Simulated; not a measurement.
# NaErSe2: spectral function in the small cell's zone, part 2 of 2

Wanted: the spectral function A(k,E) of NaErSe2 along the parent's path. Spin–orbit coupling is left out of the bands unless a step names it.

DFT, LDA+U, plane-wave PAW, default files, scalar-relativistic.

So far: The structure; Unfolding onto the small cell.

In doubt: a part-filled 4f shell, where there is one, can sit in one of many states, so energies may not be the lowest and differences between runs may mislead; derivatives with an open 4f shell can jump between states, which bears on forces and vibrations.

### 2. Unfolding onto the small cell (continued)

Electronic bands along the path, in eV, zero at the Fermi level; # counts the bands kept:

| point | up #13 | up #14 | up #15 | up #16 | down #12 | down #13 | down #14 | down #15 |
| --- | --- | --- | --- | --- | --- | --- | --- | --- |
| Γ | -0.54 | -0.31 | -0.30 | 2.51 | -0.36 | 0.56 | 0.62 | 0.66 |
| 0.43 of the way | -1.14 | -0.35 | -0.35 | 2.61 | -0.42 | 0.52 | 0.57 | 0.65 |
| T | -1.98 | -0.43 | -0.42 | 2.54 | -0.49 | 0.48 | 0.56 | 0.64 |
| 0.43 of the way | -1.74 | -1.28 | -0.98 | 2.49 | -1.01 | 0.44 | 0.50 | 0.51 |
| H2 | -2.26 | -1.82 | -1.55 | 2.85 | -1.51 | 0.40 | 0.43 | 0.51 |
| jump to H0 | -2.26 | -1.82 | -1.55 | 2.85 | -1.51 | 0.40 | 0.43 | 0.51 |
| 0.57 of the way | -1.97 | -1.81 | -1.79 | 2.45 | -1.74 | 0.40 | 0.44 | 0.51 |
| L | -2.02 | -1.72 | -1.16 | 1.77 | -1.11 | 0.40 | 0.45 | 0.52 |
| 0.43 of the way | -1.94 | -1.02 | -1.01 | 2.03 | -0.98 | 0.45 | 0.47 | 0.52 |
| Γ | -0.54 | -0.31 | -0.30 | 2.51 | -0.36 | 0.56 | 0.62 | 0.66 |
| 0.43 of the way | -1.91 | -1.19 | -0.81 | 2.73 | -0.86 | 0.45 | 0.49 | 0.51 |
| S0 | -2.21 | -1.86 | -1.59 | 2.87 | -1.56 | 0.40 | 0.43 | 0.51 |
| jump to S2 | -2.21 | -1.86 | -1.59 | 2.87 | -1.54 | 0.39 | 0.43 | 0.51 |
| 0.57 of the way | -1.93 | -1.78 | -1.35 | 1.82 | -1.31 | 0.38 | 0.46 | 0.50 |
| F | -1.83 | -1.42 | -1.31 | 1.35 | -1.34 | 0.38 | 0.51 | 0.51 |
| 0.57 of the way | -1.95 | -0.83 | -0.71 | 2.19 | -0.79 | 0.47 | 0.51 | 0.56 |
| Γ | -0.54 | -0.31 | -0.30 | 2.51 | -0.36 | 0.56 | 0.62 | 0.66 |

Of the projections kept (Er s, Er d, Er f, Se s, Se p, Na s, not projected), the largest for each band there; the rest of the weight can lie on other orbitals:

| point | up #13 | up #14 | up #15 | up #16 | down #12 | down #13 | down #14 | down #15 |
| --- | --- | --- | --- | --- | --- | --- | --- | --- |
| Γ | Se p 0.98 | Se p 0.99 | Se p 0.99 | Na s 0.38 | Se p 0.89 | Er f 0.91 | Er f 0.79 | Er f 0.79 |
| T | Se p 0.63 | Se p 0.99 | Se p 0.99 | Er s 0.46 | Se p 0.88 | Er f 0.95 | Er f 0.90 | Er f 0.82 |
| H2 | Se p 0.90 | Se p 0.83 | Se p 0.90 | Er d 0.84 | Se p 0.89 | Er f 0.99 | Er f 0.99 | Er f 1.00 |
| H0 | Se p 0.90 | Se p 0.83 | Se p 0.90 | Er d 0.84 | Se p 0.89 | Er f 0.99 | Er f 0.99 | Er f 1.00 |
| L | Se p 0.69 | Se p 0.94 | Se p 0.98 | Er d 0.75 | Se p 0.97 | Er f 0.99 | Er f 0.98 | Er f 0.99 |
| Γ | Se p 0.98 | Se p 0.99 | Se p 0.99 | Na s 0.38 | Se p 0.89 | Er f 0.91 | Er f 0.79 | Er f 0.79 |

Peaks of A(k,E) at the labelled points: for each region the eleven nearest the zero at most, each over 6 % of that point's highest, and the highest may be left out; weight and spread sum the levels within three half widths or 0.3 eV, so near peaks share levels. Peaks of the spectral function, the first 40 of 66 rows:

| point | weight on | E (eV) | A (1/eV) | weight near the peak | rms spread of levels (eV) |
| --- | --- | --- | --- | --- | --- |
| Γ | total | -4.1 | 0.885 | 0.227 | 0.021 |
| Γ | total | -2 | 1.966 | 0.551 | 0.032 |
| Γ | total | -0.74 | 4.607 | 2.592 | 0.102 |
| Γ | total | -0.52 | 8.938 | 5.408 | 0.153 |
| Γ | total | -0.32 | 11.22 | 4.579 | 0.099 |
| Γ | total | 0.62 | 5.534 | 1.672 | 0.042 |
| Γ | total | 2.56 | 11.35 | 5.132 | 0.138 |
| Γ | total | 2.84 | 9.041 | 4.836 | 0.171 |
| Γ | total | 3.04 | 3.888 | 2.598 | 0.096 |
| Γ | total | 5.08 | 5.277 | 2.404 | 0.108 |
| Γ | total | 5.28 | 5.465 | 2.404 | 0.108 |
| X | total | -4.16 | 0.597 | 0.142 | 0.024 |
| X | total | -3.04 | 6.912 | 1.88 | 0.024 |
| X | total | -1.82 | 2.128 | 0.526 | 0.049 |
| X | total | -1.44 | 8.718 | 3.696 | 0.081 |
| X | total | -1.3 | 8.658 | 3.696 | 0.081 |
| X | total | 0.46 | 4.893 | 1.511 | 0.043 |
| X | total | 1.36 | 3.625 | 1.468 | 0.077 |
| X | total | 1.5 | 3.653 | 1.468 | 0.077 |
| X | total | 3.76 | 4.921 | 1.818 | 0.072 |
| X | total | 3.84 | 5.028 | 1.881 | 0.089 |
| X | total | 4.36 | 2.581 | 1.011 | 0.108 |
| U | total | -3.66 | 1.794 | 0.454 | 0.023 |
| U | total | -2.82 | 6.989 | 3.077 | 0.095 |
| U | total | -2.66 | 6.675 | 3.077 | 0.095 |
| U | total | -1.96 | 4.206 | 1.111 | 0.027 |
| U | total | -1.46 | 2.524 | 0.545 | 0.001 |
| U | total | -1.12 | 3.537 | 0.892 | 0.021 |
| U | total | 0.44 | 4.841 | 1.497 | 0.043 |
| U | total | 1.84 | 2.605 | 1.116 | 0.092 |
| U | total | 2.02 | 2.636 | 1.116 | 0.092 |
| U | total | 3.96 | 2.207 | 1.153 | 0.083 |
| U | total | 4.12 | 3.484 | 1.617 | 0.169 |
| K | total | -3.58 | 0.728 | 0.149 | 0.028 |
| K | total | -2.88 | 7.388 | 3.395 | 0.081 |
| K | total | -2.78 | 8.408 | 3.395 | 0.081 |
| K | total | -2.24 | 3.224 | 0.757 | 0.019 |
| K | total | -1.78 | 1.494 | 1.007 | 0.134 |
| K | total | -1.46 | 5.718 | 1.496 | 0.021 |
| K | total | 0.42 | 4.653 | 1.503 | 0.048 |

The DOS has structure finer than the step of the table below, so its rows give means over 1 eV, whole bins alone (the curve runs from -26.2 to 6.72 eV). Peaks (eV: height): total -23.8: 20.4, -23.3: 60, -7.7: 30, -5.9: 27.7; Er 4f -8.4: 19.8, -7.7: 29.9, -5.9: 27.6, 0.5: 14.5; Se 4p -3.5: 2.62, -3.0: 4.24, -2.0: 6.48; Se 4s -11.8: 12.7; Er 5d -11.9: 1.77, -2.0: 2.14, 3.0: 1.81, 4.2: 2.92.

* holds the states left over by the projection beside any projected weight of its own, shared among the starred shells. The DOS by E, zero at the Fermi level; means over each step; 7 of 11 lines; values in states/eV/cell:

| E (eV) | total | Er 4f | Se 4p | Se 4s | Er 5d | Er 6s | Na 3s |
| --- | --- | --- | --- | --- | --- | --- | --- |
| -25 | 2.77 | 8.4e-5 | 0.0243 | 0.00687 | 0.00761 | 0.00194 | 0.00154 |
| -24 | 3.23 | 8.6e-5 | 0.0313 | 0.00884 | 0.00942 | 0.00241 | 0.00186 |
| -23 | 6.00 | 0 | 0.00647 | 8.4e-4 | 0.00315 | 7.0e-4 | 7.1e-4 |
| -22 | 0 | 0 | 0 | 0 | 0 | 0 | 0 |
| -21 | 0 | 0 | 0 | 0 | 0 | 0 | 0 |
| -20 | 0 | 0 | 0 | 0 | 0 | 0 | 0 |
| -19 | 0 | 0 | 0 | 0 | 0 | 0 | 0 |
| -18 | 0 | 0 | 0 | 0 | 0 | 0 | 0 |
| -17 | 0 | 0 | 0 | 0 | 0 | 0 | 0 |
| -16 | 0 | 0 | 0 | 0 | 0 | 0 | 0 |
| -15 | 0 | 0 | 0 | 0 | 0 | 0 | 0 |
| -14 | 0 | 0 | 0 | 0 | 0 | 0 | 0 |
| -13 | 0.0491 | 3.5e-5 | 1.6e-4 | 0.0321 | 5.1e-4 | 0.0109 | 0.00523 |
| -12 | 3.95 | 0.0251 | 0.00834 | 3.18 | 0.450 | 0.169 | 0.0881 |
| -11 | 0 | 0 | 0 | 0 | 0 | 0 | 0 |
| -10 | 0 | 0 | 0 | 0 | 0 | 0 | 0 |
| -9 | 0.375 | 0.373 | 2.5e-5 | 4.3e-4 | 6.0e-5 | 3.5e-5 | 1.5e-5 |
| -8 | 6.50 | 6.46 | 0.00179 | 0.0141 | 0.00212 | 8.8e-4 | 7.8e-4 |
| -7 | 0.125 | 0.124 | 5.2e-5 | 3.3e-4 | 5.2e-5 | 3.7e-5 | 1.5e-5 |
| -6 | 4.00 | 3.98 | 0.00737 | 0.00285 | 0.00131 | 9.7e-4 | 4.5e-4 |
| -5 | 0 | 0 | 0 | 0 | 0 | 0 | 0 |
| -4 | 1.16 | 0.00180 | 0.736 | 0.0182 | 0.249 | 0.120 | 0.0316 |
| -3 | 3.03 | 0.00558 | 2.23 | 0.0453 | 0.468 | 0.119 | 0.126 |
| -2 | 4.95 | 0.0190 | 3.86 | 0.0446 | 0.882 | 0.0347 | 0.0372 |
| -1 | 2.80 | 0.0689 | 2.49 | 0.0161 | 0.152 | 0.0109 | 0.0174 |
| 0 | 1.88 | 1.78 | 0.0849 | 0.00148 | 0.00898 | 4.7e-4 | 8.9e-4 |
| 1 | 1.19 | 1.13 | 0.0376 | 0.00119 | 0.0153 | 8.2e-4 | 0.00117 |
| 2 | 1.27 | 0.00107 | 0.163 | 0.0104 | 0.933 | 0.0598 | 0.0646 |
| 3 | 2.19 | 0.00139 | 0.237 | 0.0607 | 1.55 | 0.0799 | 0.185 |
| 4 | 3.54 | 9.8e-4 | 0.327 | 0.166 | 2.15 | 0.241 | 0.356 |
| 5 | 3.23 | 4.4e-4 | 0.439 | 0.148 | 1.42 | 0.181 | 0.281 |
| 6 | 3.26 | 3.0e-4 | 0.449 | 0.116 | 0.726 | 0.345 | 0.158 |

Sums over each group's atoms; a table of it gives point samples, which can step over narrow peaks. DOS of the group against E, zero at the Fermi level; 7 of 8 lines; values in states/eV:

| E (eV) | Er1: Er 4f | Se2: Se 4p | Se2: Se 4s | Er1: Er 5d | Er1: Er 6s | Na4: Na 3s | Er1: Er 5p |
| --- | --- | --- | --- | --- | --- | --- | --- |
| -26 | 0 | 0 | 0 | 0 | 0 | 0 | 0 |
| -24 | 0 | 0.00188 | 0.00126 | 2.1e-4 | 6.0e-5 | 9.5e-5 | 0.204 |
| -22 | 0 | 0 | 0 | 0 | 0 | 0 | 0 |
| -20 | 0 | 0 | 0 | 0 | 0 | 0 | 0 |
| -18 | 0 | 0 | 0 | 0 | 0 | 0 | 0 |
| -16 | 0 | 0 | 0 | 0 | 0 | 0 | 0 |
| -14 | 0 | 0 | 0 | 0 | 0 | 0 | 0 |
| -12 | 0.0296 | 0.0119 | 4.31 | 0.790 | 0.223 | 0.141 | 0 |
| -10 | 0 | 0 | 0 | 0 | 0 | 0 | 0 |
| -8 | 0 | 0 | 0 | 0 | 0 | 0 | 0 |
| -6 | 12.4 | 0.0230 | 0.00891 | 0.00408 | 0.00304 | 0.00139 | 0 |
| -4 | 8.0e-4 | 0.537 | 0.00955 | 0.217 | 0.0888 | 0.0271 | 0 |
| -2 | 0.0164 | 5.15 | 0.0479 | 1.50 | 0.0373 | 0.0290 | 0 |
| 0 | 0 | 0 | 0 | 0 | 0 | 0 | 0 |
| 2 | 0.00115 | 0.177 | 0.00980 | 0.964 | 0.0627 | 0.0612 | 0 |
| 4 | 8.8e-4 | 0.342 | 0.181 | 2.33 | 0.291 | 0.358 | 0 |
| 6 | 3.1e-4 | 0.440 | 0.107 | 0.636 | 0.421 | 0.147 | 0 |

Simulated valence spectra by photon energy, shown to 13 eV, since a deeper line would dwarf them at some energies; the 100 % can be that line's tail at the edge; this run's widths, added to any smearing of the DOS itself: Gaussian 0.3 eV, Lorentzian 0.1 eV. Intensity against binding energy, zero at the Fermi level; values in % of the maximum within 13 eV:

| binding energy (eV) | 21.2 eV | 40.8 eV | 1486.7 eV | 5950 eV |
| --- | --- | --- | --- | --- |
| -1.0 | 0.398 | 0.212 | 0.0813 | 0.108 |
| -0.5 | 0.636 | 0.314 | 0.116 | 0.163 |
| 0.0 | 1.36 | 0.605 | 0.216 | 0.323 |
| 0.5 | 12.2 | 4.73 | 1.74 | 2.69 |
| 1.0 | 48.2 | 18.5 | 6.44 | 10.6 |
| 1.5 | 72.7 | 29.1 | 9.01 | 16.1 |
| 2.0 | 96.9 | 47.0 | 11.4 | 21.2 |
| 2.5 | 45.8 | 22.0 | 5.50 | 10.2 |
| 3.0 | 56.7 | 25.3 | 6.86 | 12.9 |
| 3.5 | 42.5 | 21.2 | 5.43 | 10.9 |
| 4.0 | 14.1 | 7.83 | 1.97 | 3.57 |
| 4.5 | 1.33 | 1.13 | 0.623 | 0.493 |
| 5.0 | 0.684 | 1.35 | 1.12 | 0.530 |
| 5.5 | 1.18 | 8.27 | 8.12 | 2.94 |
| 6.0 | 8.52 | 81.8 | 81.7 | 28.6 |
| 6.5 | 0.506 | 3.27 | 3.18 | 1.18 |
| 7.0 | 0.428 | 2.94 | 2.86 | 1.07 |
| 7.5 | 6.31 | 62.7 | 62.7 | 22.0 |
| 8.0 | 1.96 | 18.9 | 18.9 | 6.71 |
| 8.5 | 6.24 | 62.5 | 62.4 | 22.1 |
| 9.0 | 0.298 | 2.42 | 2.35 | 0.954 |
| 9.5 | 0.131 | 0.840 | 0.765 | 0.443 |
| 10.0 | 0.0896 | 0.534 | 0.446 | 0.423 |
| 10.5 | 0.0696 | 0.479 | 0.360 | 0.611 |
| 11.0 | - | 0.706 | 0.478 | 1.44 |
| 11.5 | - | 7.26 | 4.78 | 20.9 |
| 12.0 | - | 25.8 | 15.8 | 70.2 |
| 12.5 | - | 3.04 | 2.36 | 10.6 |

Maxima picked by a test of local sharpness, so broad peaks and shoulders can be missing; peaks within 0.45 eV of a curve's cut are left out. Valence peaks, by row:

| photon energy (eV) | binding energy (eV) | height (% of the maximum within 13 eV) | main shell | its share (%) |
| --- | --- | --- | --- | --- |
| 21.2 | 8.4 | 7.553 | Er 4f | 97.81 |
| 21.2 | 7.65 | 9.986 | Er 4f | 97.92 |
| 21.2 | 5.9 | 10.35 | Er 4f | 93.96 |
| 21.2 | 3.45 | 43.43 | Se 4p | 84.44 |
| 21.2 | 3 | 57.82 | Se 4p | 88.69 |
| 21.2 | 1.95 | 100 | Se 4p | 84.46 |
| 40.8 | 24.6 | 482.8 | Er 5p | 99.69 |
| 40.8 | 23.75 | 490.8 | Er 5p | 98.3 |
| 40.8 | 23.3 | 214.2 | Na 2p | 86.69 |
| 40.8 | 11.85 | 36.8 | Se 4s | 55.52 |
| 40.8 | 8.4 | 75.66 | Er 4f | 99.64 |
| 40.8 | 7.65 | 100 | Er 4f | 99.79 |
| 40.8 | 5.9 | 99.59 | Er 4f | 99.65 |
| 40.8 | 3.45 | 21.52 | Se 4p | 54.66 |
| 40.8 | 3 | 25.77 | Se 4p | 63.83 |
| 40.8 | 1.95 | 48.47 | Se 4p | 55.88 |
| 1487 | 24.6 | 40.33 | Er 5p | 99.32 |
| 1487 | 23.75 | 40.95 | Er 5p | 98.05 |
| 1487 | 23.3 | 15.77 | Na 2p | 84.64 |
| 1487 | 11.85 | 22.57 | Se 4s | 91.16 |
| 1487 | 8.4 | 75.62 | Er 4f | 99.83 |
| 1487 | 7.65 | 100 | Er 4f | 99.92 |
| 1487 | 5.9 | 99.48 | Er 4f | 99.89 |
| 1487 | 3 | 6.979 | Se 4p | 83.87 |
| 1487 | 1.95 | 11.81 | Se 4p | 81.61 |
| 5950 | 24.6 | 215.6 | Er 5p | 99.73 |
| 5950 | 23.75 | 216.4 | Er 5p | 99.58 |
| 5950 | 11.85 | 100 | Se 4s | 96.73 |
| 5950 | 8.4 | 26.77 | Er 4f | 97.99 |
| 5950 | 7.65 | 35.03 | Er 4f | 99.12 |
| 5950 | 5.9 | 34.83 | Er 4f | 99.15 |
| 5950 | 3 | 13.12 | Se 4p | 80.63 |
| 5950 | 1.95 | 21.87 | Se 4p | 79.69 |

The intensity has structure finer than the step of the table below, so its rows give means over 1 eV, whole bins alone (the curve runs from -26.2 to 1.43 eV). Peaks (eV: height): Se K-beta valence -2.0: 99.9; Se K-beta valence, E along x -2.0: 99.6; Se K-beta valence, E along y -2.0: 99.6; Se K-beta valence, E along z -1.9: 101; Se L3-N1 -11.9: 99.9.

Shapes are the site's partial DOS without matrix elements, which overweights lines from ligand s bands. The intensity by emission energy less the core level's binding energy, zero at the Fermi level; means over each step; values in % of the unpolarised maximum:

| emission energy less the core level's binding energy (eV) | Se K-beta valence | Se K-beta valence, E along x | Se K-beta valence, E along y | Se K-beta valence, E along z | Se L3-N1 |
| --- | --- | --- | --- | --- | --- |
| -25 | 0.929 | 0.948 | 0.947 | 0.893 | 0.387 |
| -24 | 1.14 | 1.17 | 1.17 | 1.09 | 0.541 |
| -23 | 0.955 | 0.971 | 0.970 | 0.925 | 0.388 |
| -22 | 0.722 | 0.728 | 0.728 | 0.711 | 0.322 |
| -21 | 0.651 | 0.654 | 0.653 | 0.646 | 0.365 |
| -20 | 0.660 | 0.662 | 0.661 | 0.659 | 0.449 |
| -19 | 0.708 | 0.708 | 0.707 | 0.708 | 0.579 |
| -18 | 0.781 | 0.780 | 0.779 | 0.782 | 0.780 |
| -17 | 0.878 | 0.877 | 0.876 | 0.880 | 1.11 |
| -16 | 1.00 | 1.00 | 1.00 | 1.01 | 1.72 |
| -15 | 1.16 | 1.16 | 1.16 | 1.17 | 3.03 |
| -14 | 1.38 | 1.38 | 1.37 | 1.39 | 6.72 |
| -13 | 1.68 | 1.67 | 1.67 | 1.69 | 24.6 |
| -12 | 2.06 | 2.06 | 2.05 | 2.06 | 82.7 |
| -11 | 2.49 | 2.49 | 2.49 | 2.49 | 34.4 |
| -10 | 3.11 | 3.11 | 3.11 | 3.11 | 8.25 |
| -9 | 4.09 | 4.09 | 4.09 | 4.08 | 3.67 |
| -8 | 5.64 | 5.66 | 5.65 | 5.63 | 2.27 |
| -7 | 8.31 | 8.34 | 8.32 | 8.26 | 1.40 |
| -6 | 13.4 | 13.5 | 13.5 | 13.3 | 1.04 |
| -5 | 24.8 | 24.9 | 25.0 | 24.5 | 0.919 |
| -4 | 49.5 | 49.7 | 49.8 | 49.1 | 1.55 |
| -3 | 80.8 | 80.8 | 80.9 | 80.6 | 2.16 |
| -2 | 97.9 | 97.5 | 97.5 | 98.7 | 2.04 |
| -1 | 78.5 | 77.7 | 77.3 | 80.6 | 1.23 |
| 0 | 41.3 | 41.0 | 40.7 | 42.3 | 0.474 |

Shapes are the site's partial DOS without matrix elements, which overweights lines from ligand s bands. Emission peaks, by row:

| line | energy (eV) | height (%) |
| --- | --- | --- |
| Se K-beta valence | -1.95 | 100 |
| Se K-beta valence, E along x | -1.95 | 99.6 |
| Se K-beta valence, E along y | -1.95 | 99.59 |
| Se K-beta valence, E along z | -1.85 | 100.9 |
| Se L3-N1 | -11.85 | 100 |

Table of broadened DOS, unweighted empty DOS by E, zero at the Fermi level; read off at these points:

| E (eV) | broadened DOS, unweighted empty DOS (states/eV/cell) |
| --- | --- |
| -0.93 | 0 |
| -0.72 | 0 |
| -0.53 | 1.7e-4 |
| -0.33 | 0.00719 |
| -0.12 | 0.133 |
| -0.03 | 0.416 |
| 0.07 | 1.06 |
| 0.28 | 3.64 |
| 0.38 | 4.95 |
| 0.47 | 5.46 |
| 0.57 | 4.89 |
| 0.78 | 2.10 |
| 0.97 | 0.397 |
| 1.18 | 0.0629 |
| 1.38 | 0.145 |
| 1.57 | 0.412 |
| 1.77 | 0.814 |
| 1.98 | 1.24 |
| 2.17 | 1.62 |
| 2.38 | 1.92 |
| 2.58 | 2.04 |
| 2.67 | 2.06 |
| 2.88 | 2.11 |
| 3.08 | 2.22 |
| 3.27 | 2.35 |
| 3.48 | 2.50 |
| 3.67 | 2.78 |
| 3.88 | 3.28 |
| 4.08 | 3.84 |
| 4.28 | 4.07 |
| 4.47 | 3.84 |
| 4.67 | 3.43 |
| 4.88 | 3.19 |
| 4.97 | 3.18 |
| 5.17 | 3.23 |
| 5.38 | 3.21 |
| 5.58 | 3.24 |
| 5.78 | 3.32 |
| 5.97 | 3.31 |
| 6.17 | 3.20 |

Recipe: projected DOS times atomic cross section and asymmetry factor (linear light, 30° from the polarisation), occupied states only, Fermi edge at 77 K, a Lorentzian width of 0.1 eV growing by 0 eV per eV of binding energy, and a resolution of 0.3 eV. Curves are cut 10 eV under the photon energy, above any shell that the free atom's threshold puts out of reach, or at the lower edge of the window: 10.8 eV at 21.2 eV, 26.2 eV at 40.8 eV, 26.2 eV at 1486.7 eV and 26.2 eV at 5950 eV. A star in tables and legends marks shells that hold the states left over by the projection (0.3 % of the filled ones), a stand-in for orbitals that the files don't project on. Matrix elements of the solid and inelastic losses aren't modelled, nor non-dipole terms, which matter above 3 keV.

Share of each shell in the spectrum's area (%), by photon energy:

| shell | 21.2 eV | 40.8 eV | 1486.7 eV | 5950 eV |
| --- | --- | --- | --- | --- |
| Er 5p | 0.0 | 57.7 | 17.8 | 56.4 |
| Er 5d | 10.8 | 5.1 | 1.5 | 1.8 |
| Er 4f | 5.7 | 16.4 | 61.1 | 12.5 |
| Se 4s | 0.0 | 1.7 | 6.3 | 17.4 |
| Se 4p | 83.4 | 7.6 | 10.0 | 10.7 |
| Na 2p | 0.0 | 11.3 | 3.0 | 0.7 |

Cross sections used, in Mb an electron:

| shell | 21.2 eV | 40.8 eV | 1486.7 eV | 5950 eV |
| --- | --- | --- | --- | --- |
| Er 5p | - | 1.5 | 0.0019 | 1.3e-4 |
| Er 5d | 2.2 | 0.47 | 4.9e-4 | 1.3e-5 |
| Er 4f | 0.12 | 0.32 | 0.0043 | 2.2e-5 |
| Se 4s | - | 0.075 | 0.0011 | 6.6e-5 |
| Se 4p | 2.0 | 0.14 | 6.9e-4 | 1.9e-5 |
| Na 2p | - | 0.74 | 4.4e-4 | 2.9e-6 |

At this lattice the functional leaves a pressure of -3.1 GPa, which narrows the bands against the functional's own equilibrium.

### 3. Outcome

| Quantity | Value |
| --- | --- |
| least gap of the main run, on its meshes and path | 0.68 eV |
| weight of the stored levels near the edges (6 eV each way at most) held by levels of under half a state | 22 %, in 9.7 levels a point |
| strongest listed peak within 13 eV of the zero, at 1486.7 eV | 7.7 eV binding, mostly Er 4f |
| strongest listed peak within 13 eV of the zero, at 21.2 eV | 1.9 eV binding, mostly Se 4p |
| Er 4f centre of the filled part | -7.18 eV (11.1 states an atom) |

**Reading.** In NaErSe2, 25 % of the unfolded weight of the stored levels near the edges (6 eV each way at most) lies in levels of weight 0.8 or more, which follow one band of the small cell, and 22 % in levels under 0.5 (counting the strongest levels, 40 or so a point); close or degenerate levels can share a band's weight without a visible splitting, and the cell has a gap of 0.68 eV. At 21.2 eV the valence spectrum has its highest listed peaks within 10.4 eV at 1.9 eV (Se 4p), 3.0 eV (Se 4p) and 3.5 eV (Se 4p). At 1486.7 eV the valence spectrum has its highest listed peaks within 13 eV at 5.9 eV (Er 4f), 7.7 eV (Er 4f) and 8.4 eV (Er 4f). The shell named is the one with most of the intensity, cross sections included, not always the one with most states there. In the main run, from 1486.7 eV towards hard X-rays the Se 4s share grows by 11 points, as its cross section falls more slowly with photon energy than those of the shells it gains on. The state is magnetic, reached from one typed start; no other magnetic start was tried. The structure comes from a computed Materials Project entry, not from a measurement. Where the gap is narrow, the read-outs count from the Fermi level, which lies inside the gap. Band theory can't give the multiplets or the screened and unscreened peaks that open f shells show in photoemission, so the f part is a rough guide. Spin–orbit coupling is left out, which matters for the heavy atoms here. Semilocal Kohn–Sham gaps are too small. The small cell is a construct: the lattice that results if the sites told apart by the superstructure are taken as alike. No such crystal need exist. Point labels of the unfolded spectra are those of the small cell's ideal zone; band tables of other cells use their own zones, and a strained cell shifts the points a little. In an ordered cell, fractional weights come from the new period, which folds the small cell's bands onto each other and mixes them.

Run time: 58 s on 4 threads of Intel Xeon Platinum 8488C (Sapphire Rapids), shared host (SCF, states at listed k-points, bands and DOS, LDA+U, spin-polarised, NaErSe2, 4 atoms, k-mesh 8×8×8, cutoff 420 eV, dense mesh 10×10×10).

[Hosts, paths, dates, database ids (printed as entryN), source tags and the programs' standing remarks are cut or masked in the printed files.]

[Maps of the electrostatic potential energy from the program leave out the sawtooth potential of an applied field or a dipole correction, so their vacuum need not be flat; work functions include it.]
